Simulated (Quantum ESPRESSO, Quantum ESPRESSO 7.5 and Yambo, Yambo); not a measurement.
# BaO2 (Cmmm): G0W0 on several meshes in Yambo

Wanted: mesh dependence of G0W0 for BaO2 (Cmmm).

Program: Quantum ESPRESSO 7.5 and Yambo 5.3.0. Level of theory: LDA and many-body steps on it, plane waves. Results are calculated unless marked as measured.

Report form: the programs' logs are mostly left out.

### Step 1. Set-up

The structure is orthorhombic, space group Cmmm (No. 65). The conventional cell has a = 3.875 Å, b = 7.921 Å, c = 3.664 Å, α = 90.00°, β = 90.00°, γ = 90.00°. Nearest to Ba lie 8 O at 2.77 Å. O has 1 O at 1.52 Å and 4 Ba at 2.77 Å nearest. Farther neighbours and most contacts between anions are not listed.

The cell and positions are those that the Materials Project relaxed with its own functionals (PBE, PBE+U or r2SCAN), kept fixed. Spin-orbit coupling is left out unless a step names it.

### Step 2. Empty states on the mesh, 4×4×4 mesh, 178 bands

This step: Quantum ESPRESSO 7.5; DFT, LDA, plane waves, norm-conserving pseudopotentials.

The sums over transitions need many empty states on a uniform mesh; this step solves for them.

pw.in

```
&control
  calculation = 'nscf'
  prefix = 'x'
  outdir = 'o'
  pseudo_dir = 'pseudo'
/
&system
  ibrav = 0
  nat = 3
  ntyp = 2
  ecutwfc = 72.0
  nbnd = 178
  force_symmorphic = .true.
/
&electrons
  conv_thr = 1e-9
  electron_maxstep = 80
  diago_full_acc = .true.
  diago_thr_init = 5e-6
/
ATOMIC_SPECIES
  Ba 137.33 Ba.upf
  O 15.999 O.upf
CELL_PARAMETERS angstrom
  1.9377000000 -3.9604690000 0.0000000000
  1.9377000000 3.9604690000 0.0000000000
  0.0000000000 0.0000000000 3.6637400000
ATOMIC_POSITIONS crystal
  Ba 0.0000000000 0.0000000000 0.0000000000
  O 0.4038530000 0.5961470000 0.5000000000
  O 0.5961470000 0.4038530000 0.5000000000
K_POINTS automatic
  4 4 4 0 0 0
```

On the command line:

```sh
> OMP_NUM_THREADS=1 mpirun -n 4 pw.x -nk 4 -in pw.in > pw.out
```

Run time: 33 s. Hardware: 4 MPI ranks of Arm Neoverse V2, shared host; peak memory 0.45 GiB; 2.2 min of CPU time.

This step gave:

```
gap                                                           : 2.208 eV
k of the valence top                                          : -0.5, -0.5, -0.5
k of the conduction bottom                                    : 0, 0, 0
least direct gap                                              : 2.353 eV
k points computed                                             : 21
lowest point of the top converged band, above the valence top : 109.2004 eV
```

On this mesh the gap is 2.208 eV.

The density comes from a self-consistent run that is not shown.

### Step 3. Conversion and set-up

This step: Yambo 5.3.0; conversion and set-up on LDA, plane waves, norm-conserving pseudopotentials.

The states are converted to the many-body program's format and the q mesh is built.

On the command line:

```sh
> (cd o/x.save; p2y > p2y.log; mv SAVE ../..); yambo > setup.log
```

### Step 4. 4×4×4

G0W0 replaces the xc potential by the self-energy, built once from these orbitals. Only a window of levels is corrected, while the sums run over the empty bands that the input names.

This step: G0W0 on LDA, plane waves, norm-conserving pseudopotentials.

gw2.in

```
HF_and_locXC
gw0
dyson
ppa
em1d
rim_cut
RandQpts= 1000000
RandGvec= 1 RL
EXXRLvcs= 72 Ry
VXCRLvcs= 288 Ry
Chimod= "HARTREE"
% BndsRnXp
 1 | 79 |
%
NGsBlkXp= 8.5 Ry
% LongDrXp
 1 | 1 | 1 |
%
% GbndRnge
 1 | 79 |
%
DysSolver= "n"
ExtendOut
PPAPntXp= 27.21138 eV
% QPkrange
 21 | 21 | 10 | 13 |
 1 | 1 | 10 | 13 |
%
```

On the command line:

```sh
> OMP_NUM_THREADS=1 mpirun -n 4 yambo -F gw2.in -J gw2 -C gw2 > gw2.log
```

Numbers from this step:

| Quantity | Value |
| --- | --- |
| G0W0 gap on the points computed | 4.027 eV |
| starting gap on the mesh | 2.208 eV |
| k of the valence top | -0.5, -0.5, -0.5 |
| k of the conduction bottom | 0, 0, 0 |
| least direct G0W0 gap on the computed points | 4.204 eV |
| Z at the valence top | 0.7740 |
| Z at the conduction bottom | 0.8569 |

The gap on the mesh goes from 2.21 eV to 4.03 eV, a correction of +1.82 eV.

### Step 5. Empty states on the mesh, 2×2×2 mesh, 79 bands

This step: Quantum ESPRESSO 7.5; DFT, LDA, plane waves, norm-conserving pseudopotentials.

pw.in, as its differences from that of step 2:

```diff
@@ -11,3 +11,3 @@
   ecutwfc = 72.0
-  nbnd = 178
+  nbnd = 79
   force_symmorphic = .true.
@@ -32,2 +32,2 @@
 K_POINTS automatic
-  4 4 4 0 0 0
+  2 2 2 0 0 0
```

On the command line:

```sh
> OMP_NUM_THREADS=1 mpirun -n 4 pw.x -nk 4 -in pw.in > pw.out
```

Elapsed: 4.3 s, on 4 MPI ranks; peak memory 0.31 GiB.

This step gave:

* gap: 2.208 eV
* k of the valence top: -0.5, -0.5, -0.5
* k of the conduction bottom: 0, 0, 0
* least direct gap: 2.353 eV
* k points computed: 6
* lowest point of the top converged band, above the valence top: 56.2452 eV

On this mesh the gap is 2.208 eV.

### Step 6. Conversion and set-up

This step: Yambo 5.3.0; conversion and set-up on LDA, plane waves, norm-conserving pseudopotentials.

On the command line:

```sh
> (cd o/x.save; p2y > p2y.log; mv SAVE ../..); yambo > setup.log
```

### Step 7. 2×2×2

This step: G0W0 on LDA, plane waves, norm-conserving pseudopotentials.

gw10.in, as its differences from gw2.in of step 4:

```diff
@@ -25,3 +25,3 @@
 % QPkrange
- 21 | 21 | 10 | 13 |
+ 6 | 6 | 10 | 13 |
  1 | 1 | 10 | 13 |
```

On the command line:

```sh
> OMP_NUM_THREADS=1 mpirun -n 4 yambo -F gw10.in -J gw10 -C gw10 > gw10.log
```

This step gave:

```
G0W0 gap on the points computed              : 3.842 eV
starting gap on the mesh                     : 2.208 eV
k of the valence top                         : -0.5, -0.5, -0.5
k of the conduction bottom                   : 0, 0, 0
least direct G0W0 gap on the computed points : 3.987 eV
Z at the valence top                         : 0.7734
Z at the conduction bottom                   : 0.8505
```

Against G0W0 in Yambo (4×4×4 mesh, 79 bands, screening to 115.6 eV, Godby-Needs plasmon pole), the gap moves by −0.185 eV.

### Step 8. Side by side

```csv
run,mesh,bands,screening cutoff (eV),DFT gap (eV),gap on the mesh (eV),direct (eV)
4×4×4,4×4×4,79,115.6,2.208,4.027,4.204
2×2×2,2×2×2,79,115.6,2.208,3.842,3.987
```

### Step 9. Summary of results

```yaml
4x4x4: 4.027 eV
2x2x2: 3.842 eV
known_limits: not at the basis limit; no spin-orbit coupling; coarse k mesh
```

What this shows: 2×2×2: −0.185 eV against 4×4×4. Bands and cutoff are finite, so the gap is not at the basis limit. The miss can reach some tenths of an eV and take either sign; the mesh is an error of its own. In the G0W0 runs levels were corrected at 2 k points alone, so a gap called «on the mesh» is the least over those, and an edge elsewhere would be missed. The 4×4×4 mesh is coarse for this cell, which bears on the long-range parts of exchange and screening. Mesh or cutoff lie under what a gap needs, so these runs test behaviour; their gaps are not to be quoted. The many-body steps are scalar-relativistic: spin-orbit coupling is not in them.

[Paths, hosts, dates, memory and timing lines, banners, echoed tables and standing remarks are left out of the program output.]

[Logs are printed without paths, hosts, clocks, repeated set-up lines and the standing remarks that a program may print on its own settings, such as how far it seeks lower states.]

[Runs of the session that timed out or met a known fault of the program may be left out.]

[Hosts, paths, dates, database ids (printed as entryN), source tags and the programs' standing remarks are cut or masked in the printed files.]
